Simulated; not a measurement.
## Angle-resolved view of monolayer H-MoSe2, strain +2 %

Wanted: the bands by layer, the work function or ionisation potential, and valence spectra of monolayer H-MoSe2, strain +2 %.

Main program and level: unnamed code; DFT, PBEsol, plane-wave PAW, scalar-relativistic; PAW set soft_1.

This is a report of a sequence of runs, with most program output left out.

### 1. The structure

It takes space group R3m (No. 160, trigonal). The conventional cell has a = 3.292 Å, b = 3.292 Å, c = 19.392 Å, α = 90.00°, β = 90.00°, γ = 120.00°. Nearest to Mo lie 6 Se at 2.49 Å. Nearest to Se lie 3 Mo at 2.49 Å. Se has 3 Mo at 2.49 Å nearest. Farther neighbours and most contacts between anions are not listed.

### 2. The crystal that the slab is cut from

The crystal itself, as given and without relaxation, is the reference for what the surface changes.

input.yaml

```yaml
crystal:
  lattice:
    - [1.6460009463, 0.9503190894, 6.464]
    - [-1.6460009463, 0.9503190894, 6.464]
    - [0.0, -1.9006381789, 6.464]
  atoms:
    - { symbol: Mo, position: [0.3333, 0.3333, 0.3333] }
    - { symbol: Se, position: [0.5833, 0.5833, 0.5833] }
    - { symbol: Se, position: [0.7496333333, 0.7496333333, 0.7496333333] }
kpoints:
  mp_grid: { grid: [8, 8, 8] }
scf:
  occupations: { method: fermi_dirac, width: 0.02 }
  n_extra_bands: 4
hamiltonian:
  xc: pbesol
  pseudopotentials: { kind: paw, paw: { folder: soft_1 }, xc_functional: pbe }
output:
  forces: true
  stress: true
```

Started as:

```console
$ dft run input.yaml --threads 4 --pin off --max-ram 11264MiB --backend cpu --events-out ev --progress --plain --runs-dir out
```

It took 2.4 s on 4 threads of Arm Neoverse V2, shared host; peak memory 0.38 GiB; 8.7 s of CPU time.

Numbers from this step:

* free energy: -15748.0507 eV
* Fermi energy: 12.50 eV
* gap by band count: 0.9517 eV
* symmetry operations: 6
* pressure: 2.873 GPa

Forces of up to 0.81 eV/Å remain, so this geometry is not at rest at this level. At 2.9 GPa the cell is away from the equilibrium volume of this level: left free, it would expand.

### 3. Relaxing the atoms

System of this step: MoSe2. The cell holds 3 atoms: 2 Se and 1 Mo. Its edges and angles: a = 3.358 Å, b = 3.358 Å, c = 18.226 Å, α = 90.0°, β = 90.0°, γ = 120.0°. It derives from MoSe2. How the cell was made: sheets cut from a layered crystal; 1 sheet; biaxial strain (%): 2. Regions: L1, 1 atom (1 Se); L2, 1 atom (1 Mo); L3, 1 atom (1 Se). Vacuum lies along c.

Levels and vacuum steps follow bond lengths, so the atoms are relaxed first. A dispersion term is on.

input.yaml

```yaml
crystal:
  lattice:
    - [3.3578419309, 0.0, 0.0]
    - [-1.6789209649, 2.9079764134, 0.0]
    - [0.0, 0.0, 18.2255359994]
  atoms:
    - { symbol: Se, position: [0.0, 0.0, 0.588489469] }
    - { symbol: Mo, position: [0.333333333, 0.666666667, 0.499822666] }
    - { symbol: Se, position: [0.0, 0.0, 0.411510531] }
kpoints:
  mp_grid: { grid: [6, 6, 1] }
scf:
  occupations: { method: fermi_dirac, width: 0.02 }
  n_extra_bands: 8
hamiltonian:
  xc: pbesol
  pseudopotentials: { kind: paw, paw: { folder: soft_1 }, xc_functional: pbe }
  dispersion: d3bj
output:
  forces: true
  write_potential: true
  volumetric_format: []
relax:
  f_tol: 0.03
  max_steps: 45
```

Wall time 2.7 s (4 threads); peak memory 0.46 GiB.

Step by step:

| step | energy less that of the first step (eV) | largest force component (eV/Å) |
| --- | --- | --- |
| 1 | 0.0000 | 0.3130 |
| 2 | 0.0019 | 0.3481 |
| 3 | -0.0043 | 0.0079 |

Relaxation step 2 was tried and not accepted.

The run keeps the 6 symmetry operations that it works with, so distortions that break them were not tested.

The atoms that moved most (Å):

| atom | dx | dy | dz | length |
| --- | --- | --- | --- | --- |
| Se3 | 0.000 | 0.000 | -0.016 | 0.016 |
| Se1 | 0.000 | 0.000 | 0.014 | 0.014 |

The relaxed structure:

```xyz
3
Lattice="3.3578 0.0000 0.0000 -1.6789 2.9080 0.0000 0.0000 0.0000 18.2255" Properties=species:S:1:pos:R:3
Se    0.0000    0.0000   10.7399
Mo    0.0000    1.9387    9.1115
Se    0.0000    0.0000    7.4837
```

A gap read on the k-mesh alone can miss the band edges.

Numbers from this step:

* free energy: -15748.7965 eV
* Fermi energy: 0.9551 eV
* gap on the k-mesh: 1.305 eV
* ionisation potential, upper face: 5.498 eV
* upper vacuum level less the lowest empty level (Kohn–Sham affinity): 4.193 eV
* ionisation potential, lower face: 5.498 eV

The relaxation ends 1.4 meV an atom lower, with a largest force component of 0.0079 eV/Å.

### 4. Layer-resolved bands, DOS and potential

The main run: bands along the zone's path, the projected DOS and the planar potential.

input.yaml

```yaml
crystal:
  lattice:
    - [3.3578419305, -3.0e-10, 0.0]
    - [-1.678920965, 2.9079764139, 0.0]
    - [0.0, 0.0, 18.2255359994]
  atoms:
    - { symbol: Se, position: [0.0, 0.0, 0.5892749336] }
    - { symbol: Mo, position: [0.3333333333, 0.6666666667, 0.4999312054] }
    - { symbol: Se, position: [0.0, 0.0, 0.410616527] }
kpoints:
  mp_grid: { grid: [12, 12, 1] }
scf:
  occupations: { method: fermi_dirac, width: 0.02 }
  n_extra_bands: 8
hamiltonian:
  xc: pbesol
  pseudopotentials: { kind: paw, paw: { folder: soft_1 }, xc_functional: pbe }
output:
  forces: true
  write_potential: true
  volumetric_format: []
  dos:
    projected: true
    de: 0.05
    e_range: [-30, 12]
    method: { smearing: { sigma: 0.12, scheme: gaussian } }
  eigenstates:
    kpoints:
      - [0.33333333, 0.33333333, 0.0]
      - [0.31666667, 0.31666667, 0.0]
      - [0.3, 0.3, 0.0]
      - [0.28333333, 0.28333333, 0.0]
      - [0.26666667, 0.26666667, 0.0]
      - [0.25, 0.25, 0.0]
      # [... 40 more points ...]
      - [0.36666667, 0.26666667, 0.0]
      - [0.35, 0.3, 0.0]
    e_range: [-8.0, 6.0]
    unfold:
      supercell_matrix: [[1, 0, 0], [0, 1, 0], [0, 0, 1]]
      layers:
        axis: 3
        edges: [0.191144, 0.432946, 0.467025, 0.532867, 0.567028, 0.808747]
```

Elapsed: 8.1 s, on 4 threads; peak memory 0.54 GiB; 31 s of CPU time.

Numbers from this step:

```
free energy                                    : -15747.9847 eV
Fermi energy                                   : 0.9562 eV
symmetry operations                            : 12
gap on the k-mesh                              : 1.307 eV
zero of energy                                 : valence-band maximum
share of occupied states in no projected shell : 0.0094 of the occupied states in the window
ionisation potential, upper face               : 5.500 eV
ionisation potential, lower face               : 5.500 eV
```

A(k,E), total over k along the path and E. Zero: valence-band maximum.

Values in eV⁻¹, 12 rows by 16 columns, each cell a mean:
```
0.41 0.65 0.85 0.95 0.89 0.35 0.47 0.34 0.57 0.98 1.06 1.59 1.71 1.81 1.00 0.43
1.85 1.72 1.10 0.81 1.32 3.22 3.54 3.58 2.43 1.46 1.08 0.52 0.44 0.69 1.74 1.84
0.55 1.22 1.88 2.20 1.89 0.56 0.18 0.25 1.12 1.62 1.85 1.78 1.66 1.47 1.00 0.52
0.63 0.14 0.12 0.13 0.12 0.12 0.12 0.12 0.11 0.11 0.11 0.11 0.12 0.12 0.18 0.65
0.97 0.84 0.35 0.31 0.88 1.04 1.02 1.03 0.99 0.42 0.15 0.20 0.38 0.81 0.94 0.97
0.14 0.49 1.63 1.81 1.27 1.37 1.95 1.71 1.23 1.84 2.38 2.02 1.79 0.83 0.23 0.14
1.03 0.85 0.84 1.09 1.86 2.56 2.56 2.52 2.25 1.76 0.92 0.97 1.00 1.50 1.32 1.03
1.47 2.01 1.40 1.55 1.74 1.15 0.61 0.87 1.58 1.06 0.83 1.02 1.02 1.06 1.69 1.55
1.68 1.12 1.76 1.52 0.53 0.10 0.07 0.08 0.21 1.18 1.87 1.37 1.07 1.07 1.07 1.59
1.84 1.86 1.23 0.98 0.94 0.71 0.33 0.51 0.89 0.97 1.02 1.03 1.04 1.15 1.76 1.83
0.13 0.11 0.08 0.06 0.08 0.32 0.70 0.52 0.14 0.06 0.11 0.66 0.93 0.86 0.27 0.14
0.03 0.03 0.03 0.02 0.02 0.03 0.03 0.03 0.02 0.02 0.03 0.04 0.05 0.04 0.04 0.03
```
Columns: k along the path (Å⁻¹) from 0 to 2.95; rows upwards: E (eV) from -7.04 to 4.14.

A(k,E), top over k along the path and E. Zero: valence-band maximum.

Ten even steps from '_' (0.00 eV⁻¹) to '@' (1.47 eV⁻¹), each cell a mean:
```
______....::::..____________________..::::::::::--::....____
______________..::::....::......::::..__..........::..______
----::....________--##@@@@@@##==..__......__________..::----
____......::::--==++==::....==++++==::______________________
______..::::::--::..____________..::::--::..________________
____________________________________________________________
____________________________________________________________
____________________________________________________________
________________..................________________......____
________..::--==----::______..::::::......::====::__________
______::--::..______::------::....--==++--::....::..________
::::::..__..::::..::::------::::::::....::--------++==::::::
..______::..__..::----::::::----........____________::____..
==----==::..::--::....______....::..__....::::..::::::++====
----++--::::--::..______________..::::______________..::----
----....--++--..__________________..--++--::::::::::::::----
--..__::::....__________________________::--::......____..--
--==++--::::....::..__________..::::..::..__..::::::--++==--
____________________..::::::....________..::::::::::::..____
______________________________________________....__________
____________________________________________________________
____________________________________________________________
```
Columns: k along the path (Å⁻¹) from 0 to 2.95; rows upwards: E (eV) from -7.04 to 4.14.

A(k,E), middle over k along the path and E. Zero: valence-band maximum.

Ten even steps from '_' (0.01 eV⁻¹) to '@' (1.71 eV⁻¹), each cell a mean:
```
....::::------..____________________..::--------------::....
....__________..::..__..::..__..::::..__::----::::--::......
%%%%**--::______..--**%%##%%##==....::--::__________::##%%%%
....==**++**##**####==......==**####++::::--==++++****::....
__..--**%%##**++==..____________::==++%%@@%%%%%%%%##++::____
++++--____....____________________________............==++++
____________________________________________________________
....____________________________________________________....
++++++::..____..::--::::::::::--::..____________..--==++++++
____..--++++++==::....______......--==--==++++++--....______
______......________::++**++::..__..--++==::..__..__________
......____..::--====--::::::--==**++::............::::......
________....__..==**##@@@@@@%%**::::::..____________..______
____..::....::::::====::....====::..__..::::::::::....::..__
------::::..::::--..__________..----..______________....::--
::::....::==--::__________________..------------------::::::
..____..........____________________..__......____________..
..::::::::::::::--::..________::----::::..________....::::..
__________________..----------..________..............______
____________________________________________________________
____________________________________________________________
____________________________________________________________
```
Columns: k along the path (Å⁻¹) from 0 to 2.95; rows upwards: E (eV) from -7.04 to 4.14.

Peaks of A(k,E) at the labelled points: for each region the eleven nearest the zero at most, each over 6 % of that point's highest, and the highest may be left out; weight and spread sum the levels within three half widths or 0.3 eV, so near peaks share levels. Peaks of the spectral function, the first 40 of 80 rows:

| point | weight on | E (eV) | A (1/eV) | weight near the peak | rms spread of levels (eV) |
| --- | --- | --- | --- | --- | --- |
| K | total | -4.92 | 3.318 | 1 | 0 |
| K | total | -4.4 | 3.459 | 1 | 0 |
| K | total | -3.88 | 3.461 | 1 | 0 |
| K | total | -3.38 | 3.451 | 1 | 0 |
| K | total | -2.78 | 3.363 | 1 | 0 |
| K | total | -1.9 | 3.26 | 1 | 0 |
| K | total | 0 | 3.231 | 1 | 0 |
| K | total | 1.3 | 3.217 | 1 | 0 |
| K | total | 2.8 | 3.563 | 2 | 0.144 |
| K | total | 3.08 | 3.568 | 2 | 0.144 |
| K | top | -4.92 | 0.811 | 0.241 | 0 |
| K | top | -4.4 | 1.086 | 0.319 | 0 |
| K | top | -3.88 | 0.966 | 0.279 | 0 |
| K | top | -3.38 | 0.832 | 0.235 | 0 |
| K | top | -2.78 | 1.284 | 0.39 | 0 |
| K | top | -1.9 | 0.831 | 0.254 | 0 |
| K | top | 0 | 0.274 | 0.084 | 0 |
| K | top | 1.3 | 0.125 | 0.037 | 0 |
| K | top | 2.8 | 0.77 | 0.326 | 0.131 |
| K | top | 3.08 | 0.386 | 0.326 | 0.131 |
| K | middle | -4.94 | 0.611 | 0.187 | 0 |
| K | middle | -4.4 | 0.289 | 0.072 | 0 |
| K | middle | -3.88 | 0.658 | 0.188 | 0 |
| K | middle | -3.38 | 1.239 | 0.377 | 0 |
| K | middle | -2.78 | 0.173 | 0.037 | 0 |
| K | middle | -1.9 | 0.765 | 0.235 | 0 |
| K | middle | 0 | 2.3 | 0.716 | 0 |
| K | middle | 1.3 | 2.017 | 0.629 | 0 |
| K | middle | 2.8 | 1.462 | 1.05 | 0.139 |
| K | middle | 3.08 | 2.281 | 1.05 | 0.139 |
| Γ | total | -5.3 | 3.19 | 1 | 0 |
| Γ | total | -2.28 | 6.501 | 2 | 0 |
| Γ | total | -1.54 | 4.061 | 3 | 0.132 |
| Γ | total | -1.28 | 6.79 | 3 | 0.132 |
| Γ | total | 0 | 3.266 | 1 | 0 |
| Γ | total | 2.82 | 6.977 | 2 | 0 |
| Γ | total | 3.12 | 6.994 | 2 | 0 |
| Γ | top | -5.3 | 0.673 | 0.211 | 0 |
| Γ | top | -2.28 | 0.683 | 0.205 | 0 |
| Γ | top | -1.54 | 1.134 | 0.623 | 0.14 |

The DOS has structure finer than the step of the table below, so its rows give means over 1 eV, whole bins alone (the curve runs from -15.9 to 6.03 eV). Peaks (eV: height): total -3.7: 5.47, -2.9: 5.31, 1.8: 5.31, 2.2: 6.26; Se 4p -4.8: 2.51, -3.7: 3.39, -2.9: 3.30, -1.5: 3.21; Mo 4d -2.9: 1.86, -0.7: 2.30, 1.8: 3.70, 2.2: 3.91; Se 4s -12.5: 3.72; Mo 5s -13.8: 0.215, -13.5: 0.221, -3.7: 0.244, 5.8: 0.398.

* holds the states left over by the projection beside any projected weight of its own. The DOS by E, zero at the valence-band maximum; means over each step; values in states/eV/cell:

| E (eV) | total | Se 4p | Mo 4d | Se 4s | Mo 5s | Mo 5p* |
| --- | --- | --- | --- | --- | --- | --- |
| -15 | 0 | 0 | 0 | 0 | 0 | 0 |
| -14 | 0.373 | 0.00880 | 0.00301 | 0.240 | 0.119 | 0.00132 |
| -13 | 1.77 | 0.0538 | 0.0891 | 1.47 | 0.144 | 0.0155 |
| -12 | 1.85 | 0.0268 | 0.221 | 1.58 | 0.0144 | 0.00911 |
| -11 | 0 | 0 | 0 | 0 | 0 | 0 |
| -10 | 0 | 0 | 0 | 0 | 0 | 0 |
| -9 | 0 | 0 | 0 | 0 | 0 | 0 |
| -8 | 0 | 0 | 0 | 0 | 0 | 0 |
| -7 | 0 | 0 | 0 | 0 | 0 | 0 |
| -6 | 0.0555 | 0.0384 | 0.00944 | 0.00128 | 0.00556 | 8.4e-4 |
| -5 | 2.43 | 1.54 | 0.694 | 0.0496 | 0.115 | 0.0353 |
| -4 | 2.39 | 1.53 | 0.610 | 0.129 | 0.0819 | 0.0403 |
| -3 | 2.59 | 1.57 | 0.907 | 0.0486 | 0.0269 | 0.0350 |
| -2 | 2.66 | 1.57 | 0.988 | 0.0418 | 0.00973 | 0.0421 |
| -1 | 2.89 | 1.74 | 1.04 | 0.0409 | 0.0172 | 0.0579 |
| 0 | 0.984 | 0.250 | 0.701 | 0.00982 | 0.00609 | 0.0172 |
| 1 | 0.0949 | 0.0122 | 0.0770 | 9.4e-6 | 0.00472 | 1.0e-3 |
| 2 | 3.77 | 1.13 | 2.44 | 0.0547 | 0.0516 | 0.0952 |
| 3 | 2.28 | 1.00 | 1.10 | 0.0653 | 0.00458 | 0.103 |
| 4 | 1.86 | 0.889 | 0.842 | 0.0652 | 8.5e-6 | 0.0613 |
| 5 | 0.331 | 0.0131 | 0.00711 | 0.0128 | 0.0413 | 0.257 |

Sums over each group's atoms; a table of it gives point samples, which can step over narrow peaks. The DOS of the group by E, zero at the valence-band maximum; values in states/eV:

| E (eV) | layer 2: Mo 4d | layer 1: Se 4p | layer 3: Se 4p | layer 1: Se 4s | layer 3: Se 4s | layer 2: Mo 5s |
| --- | --- | --- | --- | --- | --- | --- |
| -15 | 0 | 0 | 0 | 0 | 0 | 0 |
| -14 | 0.00170 | 0.00374 | 0.00374 | 0.142 | 0.142 | 0.165 |
| -13 | 0.0434 | 0.0210 | 0.0210 | 0.593 | 0.593 | 0.141 |
| -12 | 0.182 | 0.00250 | 0.00250 | 0.515 | 0.515 | 1.1e-4 |
| -11 | 0 | 0 | 0 | 0 | 0 | 0 |
| -10 | 0 | 0 | 0 | 0 | 0 | 0 |
| -9 | 0 | 0 | 0 | 0 | 0 | 0 |
| -8 | 0 | 0 | 0 | 0 | 0 | 0 |
| -7 | 0 | 0 | 0 | 0 | 0 | 0 |
| -6 | 3.4e-5 | 7.5e-5 | 7.5e-5 | 2.4e-6 | 2.4e-6 | 2.2e-5 |
| -5 | 0.668 | 0.770 | 0.770 | 0.0297 | 0.0297 | 0.153 |
| -4 | 0.369 | 0.442 | 0.442 | 0.0236 | 0.0236 | 0.0232 |
| -3 | 1.15 | 1.15 | 1.15 | 0.0309 | 0.0309 | 0.0289 |
| -2 | 0.848 | 0.523 | 0.523 | 0.00733 | 0.00733 | 0.00512 |
| -1 | 0.433 | 0.772 | 0.772 | 0.0123 | 0.0123 | 0.00866 |
| 0 | 0.533 | 0.0878 | 0.0878 | 0.00403 | 0.00403 | 0.00264 |
| 1 | 0.00423 | 2.8e-4 | 2.8e-4 | 0 | 0 | 3.3e-4 |
| 2 | 2.86 | 0.687 | 0.687 | 0.0194 | 0.0194 | 0.0505 |
| 3 | 1.18 | 0.578 | 0.578 | 0.0315 | 0.0315 | 0.00194 |
| 4 | 1.68 | 0.910 | 0.910 | 0.0588 | 0.0588 | 0 |
| 5 | 0.00654 | 0.00708 | 0.00708 | 0.00975 | 0.00975 | 0.0407 |

This run's widths, added to any smearing of the DOS itself: Gaussian 0.2 eV, Lorentzian 0.2 eV plus 0.05 an eV of depth. Table of intensity by binding energy, zero at the valence-band maximum; values in % of the maximum within 13 eV:

| binding energy (eV) | 21.2 eV | 40.8 eV | 150 eV | 1486.7 eV | 9251.7 eV |
| --- | --- | --- | --- | --- | --- |
| -1.0 | 2.83 | 2.70 | 2.92 | 2.80 | 0.900 |
| -0.5 | 5.85 | 5.76 | 5.75 | 5.46 | 1.54 |
| 0.0 | 35.5 | 37.5 | 32.7 | 30.1 | 6.56 |
| 0.5 | 92.5 | 95.6 | 86.1 | 80.2 | 18.3 |
| 1.0 | 71.8 | 59.8 | 74.4 | 74.4 | 24.2 |
| 1.5 | 92.3 | 75.9 | 97.3 | 97.6 | 33.2 |
| 2.0 | 72.9 | 65.5 | 73.1 | 71.6 | 21.4 |
| 2.5 | 70.0 | 63.2 | 69.8 | 68.2 | 20.1 |
| 3.0 | 83.4 | 71.8 | 86.4 | 85.6 | 28.0 |
| 3.5 | 70.4 | 58.9 | 78.9 | 78.7 | 31.1 |
| 4.0 | 54.1 | 44.6 | 60.3 | 60.4 | 23.5 |
| 4.5 | 62.2 | 52.0 | 65.9 | 65.9 | 22.9 |
| 5.0 | 55.1 | 45.9 | 59.1 | 59.2 | 21.3 |
| 5.5 | 21.4 | 17.2 | 23.8 | 24.0 | 9.43 |
| 6.0 | 6.57 | 5.49 | 7.64 | 7.64 | 3.22 |
| 6.5 | 3.28 | 2.86 | 4.15 | 4.11 | 1.96 |
| 7.0 | 2.08 | 1.90 | 2.98 | 2.91 | 1.61 |
| 7.5 | 1.47 | 1.43 | 2.48 | 2.40 | 1.55 |
| 8.0 | 1.11 | 1.17 | 2.30 | 2.20 | 1.64 |
| 8.5 | 0.869 | 1.04 | 2.34 | 2.22 | 1.87 |
| 9.0 | 0.703 | 0.996 | 2.60 | 2.43 | 2.27 |
| 9.5 | 0.583 | 1.04 | 3.13 | 2.91 | 2.94 |
| 10.0 | 0.492 | 1.21 | 4.13 | 3.81 | 4.09 |
| 10.5 | 0.421 | 1.61 | 6.09 | 5.59 | 6.25 |
| 11.0 | 0.365 | 2.58 | 10.4 | 9.55 | 11.0 |
| 11.5 | - | 5.50 | 22.9 | 20.9 | 24.3 |
| 12.0 | - | 14.8 | 62.5 | 56.9 | 66.6 |
| 12.5 | - | 19.9 | 91.6 | 83.6 | 99.2 |
| 13.0 | - | 12.0 | 61.8 | 56.6 | 68.2 |
| 13.5 | - | 6.11 | 33.7 | 31.0 | 37.9 |
| 14.0 | - | 3.31 | 18.7 | 17.3 | 21.2 |
| 14.5 | - | 1.73 | 9.18 | 8.47 | 10.3 |
| 15.0 | - | 1.05 | 5.11 | 4.71 | 5.61 |
| 15.5 | - | 0.724 | 3.33 | 3.07 | 3.60 |

[end of part 1 of 2]

[Logs are printed without paths, hosts, clocks, repeated set-up lines and the standing remarks that a program may print on its own settings, such as how far it seeks lower states.]

[Hosts, paths, dates, database ids (printed as entryN), source tags and the programs' standing remarks are cut or masked in the printed files.]

[Maps of the electrostatic potential energy from the program leave out the sawtooth potential of an applied field or a dipole correction, so their vacuum need not be flat; work functions include it.]
